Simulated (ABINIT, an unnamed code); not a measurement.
# A GW run on NaTaO3 (P4/mbm) in ABINIT, with inputs changed

Aim: change inputs of a GW run on NaTaO3 (P4/mbm) and see what moves.

Method: LDA and many-body steps on it, plane waves, in ABINIT 10.8.3.

**1. Starting point**

It takes space group P4/mbm (No. 127, tetragonal). Conventional cell: a = 5.550 Å, b = 5.550 Å, c = 3.933 Å, α = 90.00°, β = 90.00°, γ = 90.00°. Na has 12 O at 2.65 to 2.91 Å nearest. Nearest to Ta lie 6 O at 1.97 Å. Nearest to O lie 2 Ta at 1.97 Å and 4 Na at 2.78 Å. Nearest to O lie 2 Ta at 1.97 Å and 4 Na at 2.65 to 2.91 Å. Farther neighbours and most contacts between anions are not listed.

The cell and positions come from the Crystallography Open Database and are kept as given unless a step says otherwise. Spin-orbit coupling is left out unless a step names it.

**2. Screening, 2×2×4 mesh, 187 bands, screening to 141.5 eV**

This step: ABINIT 10.8.3; RPA screening on LDA, plane waves, norm-conserving pseudopotentials.

The RPA dielectric matrix is built and inverted for each q.

Contents of run.abi:

```
acell 3*1.0 Angstrom
rprim 
  5.550300000000 0.000000000000 0.000000000000
  0.000000000000 5.550300000000 0.000000000000
  0.000000000000 0.000000000000 3.933500000000
ntypat 3
znucl 11 73 8
natom 10
typat 1 1 2 2 3 3 3 3 3 3
xred 
  0.000000000000 0.500000000000 0.500000000000
  0.500000000000 0.000000000000 0.500000000000
  0.000000000000 0.000000000000 0.000000000000
  0.500000000000 0.500000000000 0.000000000000
  0.000000000000 0.000000000000 0.500000000000
  0.500000000000 0.500000000000 0.500000000000
  0.274100000000 0.774100000000 0.000000000000
  0.225900000000 0.274100000000 0.000000000000
  0.725900000000 0.225900000000 0.000000000000
  0.774100000000 0.725900000000 0.000000000000
pp_dirpath "pseudos"
pseudos "Na.upf, Ta.upf, O.upf"
ecut 38
ngkpt 2 2 4
nshiftk 1
shiftk 0 0 0
kptopt 1
chksymbreak 0
istwfk *1
occopt 1
irdwfk 1
optdriver 3
nband 187
ecuteps 5.2
inclvkb 2
awtr 1
symchi 1
indata_prefix "in"
outdata_prefix "out"
tmpdata_prefix "tmp"
```

Command:

```bash
$ OMP_NUM_THREADS=1 mpirun -n 4 abinit run.abi > log
```

The program printed:

```text
.Version 10.8.3 of ABINIT. v10.8.2 released Aug 2026.

 Symmetries : space group P4/m b m (#127); Bravais tP (primitive tetrag.)
[... echo of the input left out ...]
== DATASET  1 ==================================================================
-   mpi_nproc: 4, omp_nthreads: 1 (-1 if OMP is not activated)

--- !DatasetInfo
iteration_state: {dtset: 1, }
dimensions: {natom: 10, nkpt: 9, mband: 187, nsppol: 1, nspinor: 1, nspden: 1, mpw: 9180, }
cutoff_energies: {ecut:  38.0, pawecutdg:  -1.0, }
electrons: {nelect:   8.00000000E+01, charge:   0.00000000E+00, occopt:   1.00000000E+00, tsmear:   1.00000000E-02, }

 SCREENING: Calculation of the susceptibility and dielectric matrices

 Based on a program developped by R.W. Godby, V. Olevano, G. Onida, and L. Reining.
 Incorporated in ABINIT by V. Olevano, G.-M. Rignanese, and M. Torrent.
.Using double precision arithmetic ; gwpc =  8

[... cell and pseudopotentials left out ...]
--------------------------------------------------------------------------------

 ==== K-mesh for the wavefunctions ====
 Number of points in the irreducible wedge :     9
[... list of points left out ...]
 Together with 16 symmetry operations and time-reversal symmetry
 yields    16 points in the full Brillouin Zone.

 ==== Q-mesh for the screening function ====
 Number of points in the irreducible wedge :     9
[... list of points left out ...]
 Together with 16 symmetry operations and time-reversal symmetry
 yields    16 points in the full Brillouin Zone.

 setmesh: FFT mesh size selected  =    40x   40x   30
          total number of points  =        48000

 vcoul_init : cutoff-mode = AUXILIARY_FUNCTION
 q-points for optical limit:   1
     1)      0.000010    0.000020    0.000030

- screening: taking advantage of time-reversal symmetry
- Maximum band index for partially occupied states nbvw = 40
- Remaining bands to be divided among processors   nbcw = 147
- Number of bands treated by each node ~36

 Number of electrons calculated from density =   80.0000; Expected =   80.0000
 average of density, n =  0.097832
 r_s =    1.3463
 omega_plasma =   30.1715 [eV]

 calculating chi0 at frequencies [eV] :
  1    0.000000E+00    0.000000E+00
  2    0.000000E+00    3.017146E+01

--------------------------------------------------------------------------------
  q-point number  1        q = ( 0.000000, 0.000000, 0.000000) [r.l.u.]
--------------------------------------------------------------------------------
[... chi0 elements left out ...]
 For q-point:  0.000010 0.000020 0.000030
  dielectric constant =   5.6479
  dielectric constant without local fields =   5.9486

  Average fulfillment of the sum rule on Im[epsilon] for q-point    1 :     58.16  [%]
[... wings left out ...]
  q-point number  2        q = ( 0.500000, 0.000000, 0.000000) [r.l.u.]
--------------------------------------------------------------------------------
[... chi0 elements left out ...]
  Average fulfillment of the sum rule on Im[epsilon] for q-point    2 :     65.17  [%]

 [... 7 further q-points ...]
```

Elapsed: 5.1 min, on 4 MPI ranks of Arm Neoverse V1, shared host; peak memory 3.4 GiB; 21 min of CPU time.

This step gave:

```yaml
eps_infinity_with_local_fields_on_this_mesh_along_the_program_s_q_direction: 5.648
the_same_without_local_fields: 5.949
plasma_frequency: 30.17 eV
plane_waves_in_the_screening_matrix: 479
```

Local fields lower ε∞ by 5 %. On a Γ-centred mesh this coarse the value itself is usually too large, while a short band sum pulls it down.

**3. Base**

The self-energy is evaluated for the states that the input lists, and the levels follow from it, in one-shot runs by the linearised quasiparticle equation.

This step: G0W0 on LDA, plane waves, norm-conserving pseudopotentials.

run.abi: that of step 2 with these lines changed.

```diff
@@ -31,8 +31,17 @@
 irdwfk 1
-optdriver 3
+optdriver 4
 nband 187
+gwcalctyp 0
+ecutsigx 38
+symsigma 1
+nkptgw 2
+kptgw 
+  0.0000000000 0.0000000000 0.5000000000
+  0.0000000000 0.0000000000 0.0000000000
+bdgw 
+  39 43
+  38 42
 ecuteps 5.2
-inclvkb 2
-awtr 1
-symchi 1
+irdscr 1
+ppmodel 1
 indata_prefix "in"
```

The program printed:

```text
.Version 10.8.3 of ABINIT. v10.8.2 released Aug 2026.

 Symmetries : space group P4/m b m (#127); Bravais tP (primitive tetrag.)
[... echo of the input left out ...]
== DATASET  1 ==================================================================
-   mpi_nproc: 4, omp_nthreads: 1 (-1 if OMP is not activated)

--- !DatasetInfo
iteration_state: {dtset: 1, }
dimensions: {natom: 10, nkpt: 9, mband: 187, nsppol: 1, nspinor: 1, nspden: 1, mpw: 9180, }
cutoff_energies: {ecut:  38.0, pawecutdg:  -1.0, }
electrons: {nelect:   8.00000000E+01, charge:   0.00000000E+00, occopt:   1.00000000E+00, tsmear:   1.00000000E-02, }

 SIGMA: Calculation of the GW corrections

 Based on a program developped by R.W. Godby, V. Olevano, G. Onida, and L. Reining.
 Incorporated in ABINIT by V. Olevano, G.-M. Rignanese, and M. Torrent.
.Using double precision arithmetic ; gwpc =  8

[... cell and pseudopotentials left out ...]
--------------------------------------------------------------------------------

 ==== K-mesh for the wavefunctions ====
 Number of points in the irreducible wedge :     9
[... list of points left out ...]
 Together with 16 symmetry operations and time-reversal symmetry
 yields    16 points in the full Brillouin Zone.

 ==== Q-mesh for screening function ====
 Number of points in the irreducible wedge :     9
[... list of points left out ...]
 Together with 16 symmetry operations and time-reversal symmetry
 yields    16 points in the full Brillouin Zone.

 vcoul_init : cutoff-mode = AUXILIARY_FUNCTION
 q-points for optical limit:   1
     1)      0.000010    0.000020    0.000030
 setmesh: FFT mesh size selected  =    60x   60x   45
          total number of points  =       162000

 Number of electrons calculated from density =   80.0000; Expected =   80.0000
 average of density, n =  0.097832
 r_s =    1.3463
 omega_plasma =   30.1715 [eV]

 === KS Band Gaps ===
  >>>> For spin  1
   Minimum direct gap =   2.4150 [eV], located at k-point      :   0.0000  0.0000  0.0000
   Fundamental gap    =   2.2606 [eV], Top of valence bands at :   0.0000  0.0000  0.5000
                                       Bottom of conduction at :   0.0000  0.0000  0.0000
 SIGMA fundamental parameters:
 PLASMON POLE MODEL  1
 number of plane-waves for SigmaX                 9125
 number of plane-waves for SigmaC and W            479
 number of plane-waves for wavefunctions          9125
 number of bands                                   187
 number of independent spin polarizations            1
 number of spinorial components                      1
 number of k-points in IBZ                           9
 number of q-points in IBZ                           9
 number of symmetry operations                      16
 number of k-points in BZ                           16
 number of q-points in BZ                           16
 number of frequencies for dSigma/dE                 9
 frequency step for dSigma/dE [eV]                0.25
 number of omega for Sigma on real axis              0
 max omega for Sigma on real axis  [eV]           0.00
 zcut for avoiding poles [eV]                     0.10

 EPSILON^-1 parameters (SCR file):
 dimension of the eps^-1 matrix on file            479
 dimension of the eps^-1 matrix used               479
 number of plane-waves for wavefunctions          9125
 number of bands                                   187
 number of q-points in IBZ                           9
 number of frequencies                               2
 number of real frequencies                          1
 number of imag frequencies                          1

 matrix elements of self-energy operator (all in [eV])

 Perturbative Calculation

--- !SelfEnergy_ee
iteration_state: {dtset: 1, }
kpoint     : [   0.000,    0.000,    0.500, ]
spin       : 1
KS_gap     :    2.430
QP_gap     :    4.225
Delta_QP_KS:    1.796
data: !SigmaeeData |
     Band     E0 <VxcDFT>   SigX SigC(E0)      Z dSigC/dE  Sig(E)    E-E0       E
       39   4.009 -20.000 -25.023   4.848   0.772  -0.295 -20.135  -0.136   3.874
       40   4.009 -20.000 -25.023   4.848   0.772  -0.295 -20.135  -0.136   3.874
       41   6.439 -15.297  -9.155  -4.134   0.827  -0.210 -13.638   1.660   8.099
       42   9.220 -18.018 -11.819  -3.998   0.811  -0.234 -16.234   1.785  11.005
       43   9.220 -18.018 -11.819  -3.998   0.811  -0.234 -16.234   1.785  11.005

--- !SelfEnergy_ee
iteration_state: {dtset: 1, }
kpoint     : [   0.000,    0.000,    0.000, ]
spin       : 1
KS_gap     :    2.415
QP_gap     :    4.199
Delta_QP_KS:    1.784
data: !SigmaeeData |
     Band     E0 <VxcDFT>   SigX SigC(E0)      Z dSigC/dE  Sig(E)    E-E0       E
       38   3.268 -20.305 -25.441   4.831   0.780  -0.281 -20.543  -0.238   3.030
       39   3.268 -20.305 -25.441   4.831   0.780  -0.281 -20.543  -0.238   3.030
       40   3.855 -19.762 -24.951   4.928   0.773  -0.294 -19.963  -0.201   3.654
       41   6.270 -15.117  -9.309  -3.899   0.829  -0.206 -13.535   1.583   7.853
       42   6.270 -15.117  -9.309  -3.899   0.829  -0.206 -13.535   1.583   7.853

== END DATASET(S) ==============================================================
================================================================================

 -outvars: echo values of variables after computation  --------
           etotal      0.0000000000E+00
            nband         187
             nkpt           9
          spgroup         127
 [... the other variables as echoed above ...]

 Calculation completed.
```

The job ended after 51 s (4 MPI ranks; peak memory 2.4 GiB; 3.4 min of CPU time).

Numbers from this step:

- G0W0 gap on the points computed: 3.979 eV
- starting gap on the mesh: 2.260 eV
- k of the valence top: 0, 0, 0.5
- k of the conduction bottom: 0, 0, 0
- Z at the valence top: 0.772
- Z at the conduction bottom: 0.829
- least direct G0W0 gap on the computed points: 4.199 eV

The gap on the mesh goes from 2.26 eV to 3.98 eV, a correction of +1.72 eV.

**4. Exchange cutoff**

run.abi: that of step 3 with these lines changed.

```diff
@@ -34,3 +34,3 @@
 gwcalctyp 0
-ecutsigx 38
+ecutsigx 76
 symsigma 1
```

The program printed:

```text
.Version 10.8.3 of ABINIT. v10.8.2 released Aug 2026.

 Symmetries : space group P4/m b m (#127); Bravais tP (primitive tetrag.)
[... echo of the input left out ...]
== DATASET  1 ==================================================================
-   mpi_nproc: 4, omp_nthreads: 1 (-1 if OMP is not activated)

--- !DatasetInfo
iteration_state: {dtset: 1, }
dimensions: {natom: 10, nkpt: 9, mband: 187, nsppol: 1, nspinor: 1, nspden: 1, mpw: 9180, }
cutoff_energies: {ecut:  38.0, pawecutdg:  -1.0, }
electrons: {nelect:   8.00000000E+01, charge:   0.00000000E+00, occopt:   1.00000000E+00, tsmear:   1.00000000E-02, }

 SIGMA: Calculation of the GW corrections

 Based on a program developped by R.W. Godby, V. Olevano, G. Onida, and L. Reining.
 Incorporated in ABINIT by V. Olevano, G.-M. Rignanese, and M. Torrent.
.Using double precision arithmetic ; gwpc =  8

[... cell and pseudopotentials left out ...]
--------------------------------------------------------------------------------

 ==== K-mesh for the wavefunctions ====
 Number of points in the irreducible wedge :     9
[... list of points left out ...]
 Together with 16 symmetry operations and time-reversal symmetry
 yields    16 points in the full Brillouin Zone.

 ==== Q-mesh for screening function ====
 Number of points in the irreducible wedge :     9
[... list of points left out ...]
 Together with 16 symmetry operations and time-reversal symmetry
 yields    16 points in the full Brillouin Zone.

 vcoul_init : cutoff-mode = AUXILIARY_FUNCTION
 q-points for optical limit:   1
     1)      0.000010    0.000020    0.000030
 setmesh: FFT mesh size selected  =    72x   72x   50
          total number of points  =       259200

 Number of electrons calculated from density =   80.0000; Expected =   80.0000
[...]
number of omega for Sigma on real axis              0
 max omega for Sigma on real axis  [eV]           0.00
 zcut for avoiding poles [eV]                     0.10

 EPSILON^-1 parameters (SCR file):
 dimension of the eps^-1 matrix on file            479
 dimension of the eps^-1 matrix used               479
 number of plane-waves for wavefunctions          9125
 number of bands                                   187
 number of q-points in IBZ                           9
 number of frequencies                               2
 number of real frequencies                          1
 number of imag frequencies                          1

 matrix elements of self-energy operator (all in [eV])

 Perturbative Calculation

--- !SelfEnergy_ee
iteration_state: {dtset: 1, }
kpoint     : [   0.000,    0.000,    0.500, ]
spin       : 1
KS_gap     :    2.430
QP_gap     :    4.227
Delta_QP_KS:    1.798
data: !SigmaeeData |
     Band     E0 <VxcDFT>   SigX SigC(E0)      Z dSigC/dE  Sig(E)    E-E0       E
       39   4.009 -20.000 -25.026   4.848   0.772  -0.295 -20.138  -0.138   3.871
       40   4.009 -20.000 -25.026   4.848   0.772  -0.295 -20.138  -0.138   3.871
       41   6.439 -15.297  -9.155  -4.134   0.827  -0.210 -13.638   1.660   8.099
[...]
--- !SelfEnergy_ee
iteration_state: {dtset: 1, }
kpoint     : [   0.000,    0.000,    0.000, ]
spin       : 1
KS_gap     :    2.415
QP_gap     :    4.201
Delta_QP_KS:    1.786
data: !SigmaeeData |
     Band     E0 <VxcDFT>   SigX SigC(E0)      Z dSigC/dE  Sig(E)    E-E0       E
[...]
41   6.270 -15.117  -9.309  -3.899   0.829  -0.206 -13.535   1.583   7.853
       42   6.270 -15.117  -9.309  -3.899   0.829  -0.206 -13.535   1.583   7.853

== END DATASET(S) ==============================================================
================================================================================

 -outvars: echo values of variables after computation  --------
           etotal      0.0000000000E+00
            nband         187
             nkpt           9
          spgroup         127
 [... the other variables as echoed above ...]

 Calculation completed.
```

The job ended after 54 s (4 MPI ranks; peak memory 2.9 GiB; 3.6 min of CPU time).

Numbers from this step:

- G0W0 gap on the points computed: 3.982 eV
- starting gap on the mesh: 2.260 eV
- k of the valence top: 0, 0, 0.5
- k of the conduction bottom: 0, 0, 0
- Z at the valence top: 0.772
- Z at the conduction bottom: 0.829
- least direct G0W0 gap on the computed points: 4.201 eV

[end of part 1 of 2]

[Paths, hosts, dates, memory and timing lines, banners, echoed tables and standing remarks are left out of the program output.]

[Logs are printed without paths, hosts, clocks, repeated set-up lines and the standing remarks that a program may print on its own settings, such as how far it seeks lower states.]

[Runs of the session that timed out or met a known fault of the program may be left out.]

[Hosts, paths, dates, database ids (printed as entryN), source tags and the programs' standing remarks are cut or masked in the printed files.]

[G0W0 gaps are taken among the corrected bands and points alone; a level outside them can change the order at an edge.]

[Where the unnamed code stands beside ABINIT at settings called matched, ABINIT's density can come from a denser mesh and the files from another edition; pairs whose starting gaps differed by over 0.03 eV were left out, so agreement reads better than it is.]
